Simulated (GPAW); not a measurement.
Consider SnP (I4mm).

```cif
data_structure
_symmetry_space_group_name_H-M 'P 1'
_symmetry_Int_Tables_number 1
_cell_length_a 4.0284
_cell_length_b 4.0284
_cell_length_c 4.0284
_cell_angle_alpha 123.216
_cell_angle_beta 123.216
_cell_angle_gamma 84.515
_cell_volume 43.76
loop_
_atom_site_label
_atom_site_type_symbol
_atom_site_fract_x
_atom_site_fract_y
_atom_site_fract_z
_atom_site_occupancy
Sn1 Sn 0.00000 0.00000 0.00000 1
P2 P 0.42800 0.42800 0.00000 1
```

Absorber: atom 2, with 1 Sn at 2.55 Å and 4 Sn at 2.74 Å (distorted square pyramidal, site symmetry 4mm). Method: GPAW, LDA, excited-electron core hole (neutral cell), 8-atom cell with 5.4 Å between holes, 6×6×6 k points, dipole transitions, Gaussian full width 0.9 eV up to 4 eV, rising linearly to 3.5 eV at 25 eV.

**Question.** What does the P K edge look like?

Main maxima up to 24 eV above the zero (height): 3.8 eV (2.43), 12.4 eV (0.87) and 15.4 eV (0.89). A K edge sees empty p states on the absorber. The total-energy difference is 2146.45 eV. One term is added: -15.84 eV, since the hole is spin-paired here and a spin-polarised one costs that much less in the free atom (computed apart). The photon energy is then 2130.61 eV. The functional leaves an error in such absolute values: in the free atom LDA prices this hole 8.5 eV below PBE (computed apart), and PBE is itself good to a few eV.

The P K spectrum (energy from the lowest empty level; intensity scaled to a mean of 1 over the first 20 eV; polarised curves are means over the symmetry-equivalent atoms):

```
E (eV)  isotropic  ε ⊥ c  ε ∥ c
  -2.0       0.00   0.00   0.00
  -1.0       0.01   0.01   0.00
   0.0       0.46   0.54   0.28
   1.0       0.66   0.64   0.68
   2.0       1.73   1.25   2.69
   3.0       2.07   2.05   2.11
   4.0       2.37   2.70   1.73
   5.0       1.54   1.62   1.38
   6.0       1.25   1.35   1.07
   7.0       0.93   1.01   0.75
   8.0       0.55   0.59   0.45
   9.0       0.43   0.43   0.45
  10.0       0.49   0.37   0.72
  11.0       0.70   0.49   1.13
  12.0       0.85   0.72   1.12
  13.0       0.85   0.84   0.86
  14.0       0.81   0.80   0.82
  15.0       0.87   0.86   0.88
  16.0       0.86   0.87   0.85
  17.0       0.79   0.79   0.79
  18.0       0.78   0.77   0.79
  19.0       0.79   0.79   0.78
  20.0       0.81   0.85   0.75
  21.0       0.86   0.93   0.73
  22.0       0.91   1.00   0.74
  23.0       0.99   1.09   0.79
  24.0       1.07   1.16   0.89
  25.0       1.11   1.17   0.99
  26.0       1.05   1.08   1.01
  27.0       0.94   0.93   0.97
  28.0       0.86   0.82   0.93
  29.0       0.85   0.80   0.95
  30.0       0.91   0.86   1.01
```

The primitive cell holds an odd number of electrons, so a spin-paired run has to come out metallic; that is right for a metal, but some such compounds are magnetic or distorted insulators. The holes are only 5.4 Å apart, so the shape is probably not converged with cell size; no larger cell was run here. Lifetime broadening is put in by hand, and intensities beyond about 20 eV depend on it and on the partial waves. The structure is a published determination, not relaxed.

Measured cost of the runs behind these results (GPAW, LDA, SnP, cutoff 430 eV), all on 4 MPI ranks of Intel Xeon Platinum 8488C (Sapphire Rapids), shared host:

| run | atoms | k-mesh | spectrum's k-mesh | empty bands | core hole | wall time |
| --- | --- | --- | --- | --- | --- | --- |
| SCF | 2 | 9×9×9 | – | – | – | 6.1 s |
| core-level spectrum | 8 | 5×5×5 | 6×6×6 | 107 | XCH | 92 s |

[Banner, clock and machine lines of the logs are left out without a mark of their own.]

[Logs are printed without paths, hosts, clocks, repeated set-up lines and the standing remarks that a program may print on its own settings, such as how far it seeks lower states.]

[Hosts, paths, dates, database ids (printed as entryN), source tags and the programs' standing remarks are cut or masked in the printed files.]

[Lists of maxima count a maximum above −3 eV only where it reaches 4 % of the highest in the window and stands out from its surroundings by 2 % of it (1.5 % where it reaches 55 %); shoulders and weaker maxima are passed over, and of the rest the first, up to two pre-edge ones and the few strongest are named.]
